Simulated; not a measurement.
# Tuning the hybrid under G0W0: H2CClF (P2_1), part 2 of 2

Wanted: the sensitivity of G0W0 for H2CClF (P2_1) to the exact-exchange fraction.

G0W0 on a series of starts, plane waves, PAW. Known limits of the many-body steps: not at the basis limit; coarse k mesh.

So far. Step 5 (Start PBE with 20 % screened exact exchange): Against the run with 4×4×2 mesh, 558 empty bands, screening to 150 eV, PAW set soft_1 files on PBE with 15 % screened exact exchange, the gap moves by +0.11 eV, while the start moved by +0.35 eV.

## Step 6: Start PBE with 30 % screened exact exchange

This step: G0W0 on PBE with a share 0.3 of screened exact exchange (omega 0.2078 1/A), plane waves, PAW; PAW set soft_1.

input.yaml

```yaml
crystal:
  lattice:
    - [5.0206, 0.0, 0.0]
    - [0.0, 4.1477, 0.0]
    - [-2.1143188253, 0.0, 6.4288463713]
  atoms:
    - { symbol: H, position: [0.2852960594, 0.3914791351, 0.1553943381] }
    - { symbol: H, position: [0.7147039406, 0.8914791351, 0.8446056619] }
    - { symbol: H, position: [0.5707653094, 0.1078566959, 0.2708502709] }
    - { symbol: H, position: [0.4292346906, 0.6078566959, 0.7291497291] }
    - { symbol: C, position: [0.3460283809, 0.1408088981, 0.1943138297] }
    - { symbol: C, position: [0.6539716191, 0.6408088981, 0.8056861703] }
    - { symbol: Cl, position: [0.1663619786, 0.0024810456, 0.3682784982] }
    - { symbol: Cl, position: [0.8336380214, 0.5024810456, 0.6317215018] }
    - { symbol: F, position: [0.264389849, 0.9578742253, 0.0148699962] }
    - { symbol: F, position: [0.735610151, 0.4578742253, 0.9851300038] }
kpoints:
  mp_grid: { grid: [4, 4, 2] }
hamiltonian:
  xc:
    exchange: pbe
    correlation: pbe
    exx: { coeff: 0.3, omega: 0.2078 }
  pseudopotentials: { kind: paw, paw: { folder: soft_1 } }
scf:
  occupations: { method: fixed }
gw:
  n_empty_bands: 558
  ecut_chi: 150.0
  qp_bands: [v3, c3]
  qp_kpoints: band_edges
  screening: { model: contour_deformation }
```

Launch:

```
$ dft run input.yaml --threads 2 --pin off --max-ram 73728MiB --backend cuda --events-out ev --progress --plain --runs-dir out --devices 1 --max-vram 13GiB
```

Numbers of over 12 decimals in the logs are rounded to 6 here.

The program printed:

```text
GPUs: using 1 of 1 available (devices: 1).
[...]
GPU FFT provider: cuFFT
GPU libraries: cuBLAS 13.8.2, cuFFT 12.4.0, cuSOLVER 12.3.4
Crystal: 10 atoms, lattice volume = 133.874 Å³
Basis set: ecut = 420 eV, 2603 PW (Γ)
Bands: 30, of which v1, the nominal top of the filled ones, is band 20 counted from 1 (19 counted from 0)
Symmetry: 2 space group operations
[...]
k-points: 18 of 32 (time reversal used)
[...]
1    18     -2.5998   -21.3673     2.0206   -17.8580  0.8458    -4.1022    -4.0884  root
     1    19     -2.5837   -20.8479     1.9713   -17.3585  0.8451    -4.1166    -4.1018  root
[...]
17    20     -1.9640   -21.6256     1.9429   -18.2080  0.8488    -3.4512    -3.4387  root
    17    21      6.7526    -8.6541    -3.5136   -13.5437  0.8638     8.1380     8.1287  root
    17    22      6.7526    -8.6541    -3.5136   -13.5437  0.8638     8.1380     8.1287  root
    17    23      7.9237    -5.9426    -3.2470   -10.2737  0.8807     9.0134     9.0078  root
[key lines of the parts left out:]
Free energy (F): -4342.915634 eV
Fermi energy:    -1.963539 eV
```

Elapsed: 1.9 min, on 1 × NVIDIA H100 80GB HBM3 (shared by 6 runs) with 2 threads of AMD EPYC 7R13 (Zen 3), shared host; peak memory 2.5 GiB; 2.2 min of CPU time.

This step gave:

* bands summed: 578
* RPA ε∞ on this mesh (eigenvalues): 1.827, 1.846, 2.086
* plane waves in the screening matrix: 551
* G0W0 gap on the mesh: 10.75 eV
* k of the valence top: -0.5, -0.5, 0
* k of the conduction bottom: 0.25, 0, -0.5
* starting gap on the mesh: 8.104 eV
* least direct G0W0 gap on the computed points: 10.84 eV

Against the run with 4×4×2 mesh, 558 empty bands, screening to 150 eV, PAW set soft_1 files on PBE with 20 % screened exact exchange, the gap moves by +0.21 eV, while the start moved by +0.70 eV.

## Step 7: Start PBE with 35 % screened exact exchange

This step: G0W0 on PBE with a share 0.35 of screened exact exchange (omega 0.2078 1/A), plane waves, PAW; PAW set soft_1.

Changes to input.yaml since step 6:

```diff
@@ -22,3 +22,3 @@
     correlation: pbe
-    exx: { coeff: 0.3, omega: 0.2078 }
+    exx: { coeff: 0.35, omega: 0.2078 }
   pseudopotentials: { kind: paw, paw: { folder: soft_1 } }
```

The program printed:

```text
GPUs: using 1 of 1 available (devices: 1).
[...]
GPU FFT provider: cuFFT
GPU libraries: cuBLAS 13.8.2, cuFFT 12.4.0, cuSOLVER 12.3.4
Crystal: 10 atoms, lattice volume = 133.874 Å³
Basis set: ecut = 420 eV, 2603 PW (Γ)
Bands: 30, of which v1, the nominal top of the filled ones, is band 20 counted from 1 (19 counted from 0)
Symmetry: 2 space group operations
[...]
k-points: 18 of 32 (time reversal used)
[...]
1    18     -2.8236   -21.3532     1.9495   -18.0663  0.8505    -4.1713    -4.1610  root
     1    19     -2.8072   -20.8551     1.9031   -17.5850  0.8497    -4.1852    -4.1741  root
[...]
17    20     -2.1844   -21.6003     1.8724   -18.4008  0.8533    -3.5209    -3.5115  root
    17    21      6.8948    -8.5387    -3.4452   -13.2609  0.8684     8.1793     8.1718  root
    17    22      6.8948    -8.5387    -3.4452   -13.2609  0.8684     8.1793     8.1718  root
    17    23      8.0399    -5.7980    -3.1801    -9.9786  0.8848     9.0448     9.0403  root
[key lines of the parts left out:]
Free energy (F): -4343.166423 eV
Fermi energy:    -2.184438 eV
```

It took 1.7 min on 1 × NVIDIA H100 80GB HBM3 (shared by 6 runs) with 2 threads; peak memory 2.5 GiB; 1.9 min of CPU time.

This step gave:

| Quantity | Value |
| --- | --- |
| bands summed | 578 |
| RPA ε∞ on this mesh (eigenvalues) | 1.805, 1.823, 2.053 |
| plane waves in the screening matrix | 551 |
| G0W0 gap on the mesh | 10.86 eV |
| k of the valence top | -0.5, -0.5, 0 |
| k of the conduction bottom | 0.25, 0, -0.5 |
| starting gap on the mesh | 8.455 eV |
| least direct G0W0 gap on the computed points | 10.95 eV |

Against the run with 4×4×2 mesh, 558 empty bands, screening to 150 eV, PAW set soft_1 files on PBE with 30 % screened exact exchange, the gap moves by +0.10 eV, while the start moved by +0.35 eV.

## Step 8: The series

All with 4×4×2 mesh, 558 empty bands, screening to 150 eV, PAW set soft_1 files. The hybrids mix exact exchange into PBE, at short range alone; the row at zero is PBE. Times are wall times on 1 × NVIDIA H100 80GB HBM3 (shared by 6 runs) with 2 threads of AMD EPYC 7R13 (Zen 3), shared host, good to a factor of about two.

| exact-exchange fraction | starting gap (eV) | G0W0 gap (eV) | shift (eV) | mean RPA ε∞ | time |
| --- | --- | --- | --- | --- | --- |
| 0 | 6.00 | 10.02 | +4.03 | 2.12 | 58 s |
| 0.1 | 6.70 | 10.31 | +3.61 | 2.04 | 2 min |
| 0.15 | 7.05 | 10.43 | +3.38 | 2.01 | 1.7 min |
| 0.2 | 7.40 | 10.54 | +3.14 | 1.98 | 1.7 min |
| 0.3 | 8.10 | 10.75 | +2.65 | 1.92 | 1.9 min |
| 0.35 | 8.46 | 10.86 | +2.40 | 1.89 | 1.7 min |

The parts of the quasiparticle energy at the two band edges (eV; QP = start + Σx + Σc − Vxc):

| run | edge | start | Σx | Σc | Vxc | Z | QP |
| --- | --- | --- | --- | --- | --- | --- | --- |
| PBE | valence top | -0.65 | -22.02 | 2.51 | -17.24 | 0.82 | -2.91 |
| PBE | conduction bottom | 5.35 | -8.77 | -3.87 | -14.40 | 0.84 | 7.12 |
| PBE with 35 % screened exact exchange | valence top | -2.18 | -21.70 | 1.89 | -18.48 | 0.85 | -3.51 |
| PBE with 35 % screened exact exchange | conduction bottom | 6.32 | -6.88 | -3.13 | -11.04 | 0.88 | 7.35 |

For a hybrid start, Vxc holds its share of exact exchange. Where G0W0 reorders the edges (PBE with 35 % screened exact exchange), the two states listed lie further apart at the start than the starting gap.

## Step 9: Outcome

```yaml
pbe: start 6.00 eV, G0W0 10.02 eV
pbe_with_10_screened_exact_exchange: start 6.70 eV, G0W0 10.31 eV
pbe_with_15_screened_exact_exchange: start 7.05 eV, G0W0 10.43 eV
pbe_with_20_screened_exact_exchange: start 7.40 eV, G0W0 10.54 eV
pbe_with_30_screened_exact_exchange: start 8.10 eV, G0W0 10.75 eV
pbe_with_35_screened_exact_exchange: start 8.46 eV, G0W0 10.86 eV
known_limits: not at the basis limit; coarse k mesh
```

What this shows: From 0 to 0.35 the starting gap changes by +2.46 eV and the G0W0 gap by +0.83 eV, while the mean ε∞ goes from 2.12 to 1.89. The correction stays positive over the whole series, so no start here reproduces itself. Bands and cutoff are finite, so the gap is not at the basis limit. The miss can reach some tenths of an eV and take either sign; the mesh is an error of its own. The 4×4×2 mesh is coarse for this cell (its supercell is 14 Å along the shortest edge). The RPA ε∞ on it, from the PBE start, is 2.00, 2.02 and 2.34; such meshes misread the long-range screening, most where the gap is narrow.

[Paths, hosts, dates, memory and timing lines, banners, echoed tables and standing remarks are left out of the program output.]

[Logs are printed without paths, hosts, clocks, repeated set-up lines and the standing remarks that a program may print on its own settings, such as how far it seeks lower states.]

[Runs of the session that timed out or met a known fault of the program may be left out.]

[Cells called generated may have been cut or substituted from an entry of the Crystallography Open Database or the Materials Project.]

[Hosts, paths, dates, database ids (printed as entryN), source tags and the programs' standing remarks are cut or masked in the printed files.]
